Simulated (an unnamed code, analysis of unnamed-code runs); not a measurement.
# V_S (site 2) in Li9S3N (Pm-3m): configuration coordinates and capture (+1/0), part 2 of 2

How strongly does a change of charge at V_S (site 2) couple to the lattice of Li9S3N (Pm-3m)? We take a cell of 104 host atoms with 1 S taken out, with the states relaxed beforehand.

unnamed code; plane-wave PAW DFT, PBEsol; two charge states of a defect supercell on the line between their minima, with what follows for optical transitions and capture.

So far. Step 4 (Analysis of the line): ΔQ = 1.076 amu½ Å, ΔR = 0.374 Å, so the mode's mass is 8.3 amu. Step 7 (The coupling): The largest couplings of the defect level to single states of the window: c2 (+1.40 eV) 0.14, c7 (+2.61 eV) 0.053, c8 (+2.85 eV) 0.027, c3 (+1.90 eV) 0.019, c4 (+2.51 eV) 8.2e-4.

## 8. Masses of the carriers

A charged centre draws or repels the carrier, by a factor that depends on its mass.

File masses/input.yaml:

```yaml
crystal:
  lattice:
    - [5.4547280184, 0.0, 0.0]
    - [0.0, 5.4547280184, 0.0]
    - [0.0, 0.0, 5.4547280184]
  atoms:
    - { symbol: Li, position: [0.7830372633, 0.2169627367, 0.7830372633] }
    - { symbol: Li, position: [0.2169627367, 0.2169627367, 0.2169627367] }
    - { symbol: Li, position: [0.7830372633, 0.7830372633, 0.7830372633] }
    - { symbol: Li, position: [0.2169627367, 0.7830372633, 0.2169627367] }
    - { symbol: Li, position: [0.7830372633, 0.2169627367, 0.2169627367] }
    - { symbol: Li, position: [0.7830372633, 0.7830372633, 0.2169627367] }
    - { symbol: Li, position: [0.5, 0.5, 0.5] }
    - { symbol: Li, position: [0.2169627367, 0.7830372633, 0.7830372633] }
    - { symbol: Li, position: [0.2169627367, 0.2169627367, 0.7830372633] }
    - { symbol: S, position: [0.5, 0.5, 0.0] }
    - { symbol: S, position: [0.0, 0.5, 0.5] }
    - { symbol: S, position: [0.5, 0.0, 0.5] }
    - { symbol: "N", position: [0.0, 0.0, 0.0] }
basis:
  ecutwfc: 420
  xc_grid: 2
hamiltonian:
  xc: pbesol
kpoints:
  mp_grid: { grid: [5, 5, 5] }
scf:
  occupations: { method: fixed }
  n_extra_bands: 6
  self_checks: high
output:
  eigenstates:
    kpoints:
      - [0.0, 0.0, 0.0]
      - [0.02604441, 0.0, 0.0]
      - [-0.02604441, 0.0, 0.0]
      - [0.0, 0.02604441, 0.0]
      - [0.0, -0.02604441, 0.0]
      - [0.0, 0.0, 0.02604441]
      - [0.0, 0.0, -0.02604441]
      - [0.0, 0.0, 0.0]
      - [0.02604441, 0.0, 0.0]
      - [-0.02604441, 0.0, 0.0]
      - [0.0, 0.02604441, 0.0]
      - [0.0, -0.02604441, 0.0]
      - [0.0, 0.0, 0.02604441]
      - [0.0, 0.0, -0.02604441]
checkpoint:
  read: "../edges.run"
```

The run is started by

```console
$ dft run input.yaml --threads 4 --pin off --max-ram 7536MiB --backend cpu --events-out ev --progress --plain --runs-dir out
```

Elapsed: 1.3 s, on 4 threads of Arm Neoverse V1, shared host; peak memory 0.46 GiB.

Second differences of the edge levels at 0.03 Å⁻¹, averaged as inverse masses over directions and degenerate bands, give 0.37 mₑ for electrons and 0.96 mₑ for holes (no spin–orbit coupling). They enter the Sommerfeld factor and the thermal velocity alone.

## 9. Capture of an electron, charge +1 to 0

The curves, the energy released (gap less level) and the coupling give the rate of capture by emission of many phonons. The lines are broadened by 0.8 of the final state's quantum from a parabola through all points (the command fits its own curves, starred points included); the degeneracy counts equivalent final structures from the two point groups; the ions beyond the cell enter as one more mode, at the host's longitudinal optical energy from its linear-response run.

File cc1.electron.yaml:

```yaml
curves:
  runs:
    initial: [cc1.qp1_M1.lm1.run, cc1.qp1_M1.lm0.5.run, cc1.qp1_M1.l0.run, cc1.qp1_M1.l0.25.run, cc1.qp1_M1.l0.5.run, cc1.qp1_M1.l0.75.run, cc1.qp1_M1.l1.run, cc1.qp1_M1.l1.5.run, cc1.qp1_M1.l2.run]
    final: [cc1.q0.lm1.run, cc1.q0.lm0.5.run, cc1.q0.l0.run, cc1.q0.l0.25.run, cc1.q0.l0.5.run, cc1.q0.l0.75.run, cc1.q0.l1.run, cc1.q0.l1.5.run, cc1.q0.l2.run]
    polar_host:
      electronic_epsilon: 4.54
      static_epsilon: 11.18
      phonon_energy: "54.8 meV"
energy_released: "1.217 eV"
coupling: 3.53e-05
coupling_at: final
degeneracy: 1
carrier:
  effective_mass: 0.367
  charge_ratio: -1
  epsilon: 11.18
temperatures: [77, 150, 250, 300, 350, 500]
broadening: "30.9 meV"
```

The run is started by

```console
$ dft capture-carriers cc1.electron.yaml
```

Wall time 0.54 s (4 threads).

## 10. Capture of a hole, charge 0 to +1

The curves, the energy released (the level) and the coupling give the rate of capture by emission of many phonons. The lines are broadened by 0.8 of the final state's quantum from a parabola through all points (the command fits its own curves, starred points included); the degeneracy counts equivalent final structures from the two point groups; the ions beyond the cell enter as one more mode, at the host's longitudinal optical energy from its linear-response run.

File cc1.hole.yaml:

```yaml
curves:
  runs:
    initial: [cc1.q0.lm1.run, cc1.q0.lm0.5.run, cc1.q0.l0.run, cc1.q0.l0.25.run, cc1.q0.l0.5.run, cc1.q0.l0.75.run, cc1.q0.l1.run, cc1.q0.l1.5.run, cc1.q0.l2.run]
    final: [cc1.qp1_M1.lm1.run, cc1.qp1_M1.lm0.5.run, cc1.qp1_M1.l0.run, cc1.qp1_M1.l0.25.run, cc1.qp1_M1.l0.5.run, cc1.qp1_M1.l0.75.run, cc1.qp1_M1.l1.run, cc1.qp1_M1.l1.5.run, cc1.qp1_M1.l2.run]
    polar_host:
      electronic_epsilon: 4.54
      static_epsilon: 11.18
      phonon_energy: "54.8 meV"
energy_released: "1.148 eV"
coupling: 0.000247
coupling_at: initial
degeneracy: 1
carrier:
  effective_mass: 0.964
  charge_ratio: 0
  epsilon: 11.18
temperatures: [150, 200, 250, 300, 350, 600]
broadening: "35.3 meV"
```

The run is started by

```console
$ dft capture-carriers cc1.hole.yaml
```

Wall time 0.58 s (4 threads).

With curves fitted to degree 4 the command refused:

```text
Error: invalid value for `curves`: the initial curve: the fitted polynomial of degree 4 falls without bound. Take an even degree from 2, another one if this is even, or add points further out
```

## 11. What came out

* level (plus 1/0) above the valence top: 1.15 eV
* ΔQ: 1.08 amu½ Å
* relaxation energy of charge plus 1: 0.27 eV
* relaxation energy of charge 0: 0.22 eV
* effective phonon of charge 0: 39 meV
* Huang–Rhys factor of charge 0: 5.7
* vertical level, plus 1 to 0: 1.58 eV above the valence top
* vertical level, 0 to plus 1: 0.67 eV above the valence top
* coupling to the filled band states v2 v3 v4: 2.5e-4 eV amu⁻½ Å⁻¹
* coupling to the empty band states c1: 3.5e-5 eV amu⁻½ Å⁻¹

**Reading.** A change of charge +1/0 moves the atoms by ΔQ = 1.08 amu½ Å and the cell's lattice takes up 0.27 eV (charge +1) and 0.22 eV (charge 0). From the lower to the upper state's minimum the largest moves are 0.11 to 0.12 Å, by 8 Li atoms, 2.5 Å from the defect's centre. One parabola misses the points of the lower curve by much, through anharmonicity or a point on another state, so phonon energy and S are rough. From the cell's curves alone, an electron falling from the conduction bottom emits at 1.00 eV, and lifting it back takes 1.48 eV. For +1 to 0, the corrected one-particle levels (1.31 and 1.94 eV) miss the vertical level from total energies (1.58 eV) by up to 0.35 eV; PBEsol's curvature in the occupation and the error of the finite-size corrections both go into that miss. For 0 to +1, the corrected one-particle levels (1.13 and 0.34 eV) miss the vertical level from total energies (0.67 eV) by up to 0.46 eV; PBEsol's curvature in the occupation and the error of the finite-size corrections both go into that miss. With the corrections the emission is 0.78 eV, not 1.00: the difference comes from what the ions beyond the cell would take up later and the corrections and alignments at the two structures. Along this line the defect level barely couples to the empty band states taken, so the printed electron coefficient (1.7e-16 cm³/s at 300 K) isn't taken as a result: other states of the band, or modes off this line, can couple more. Along this line the defect level barely couples to the filled band states taken, so the printed hole coefficient (7.2e-15 cm³/s at 300 K) isn't taken as a result: other states of the band, or modes off this line, can couple more. One coordinate stands for all modes. Where the curves cross high up or not at all, a rate falls steeply with the energy released, so the functional's gap error can move it by orders of magnitude. Ions beyond the cell can't answer the change of charge, so relaxation energies and S on the line, which come from uncorrected cell energies, are too small in ionic hosts, in small cells by a factor that can pass two. The runs told in this session's steps took 11 min of wall time together, on 4 threads. Keep in mind: sampling at the zone centre alone can move energies of charged and open-shell states by tenths of an eV or more in cells of this size; PBEsol makes the gap too small and tends to spread out bound carriers.

[Logs are printed without paths, hosts, clocks, repeated set-up lines and the standing remarks that a program may print on its own settings, such as how far it seeks lower states.]

[Hosts, paths, dates, database ids (printed as entryN), source tags and the programs' standing remarks are cut or masked in the printed files.]

[For some hosts the program warned that the k-mesh of the response run may be too coarse for force constants and the static dielectric constant; such warnings are not shown here.]
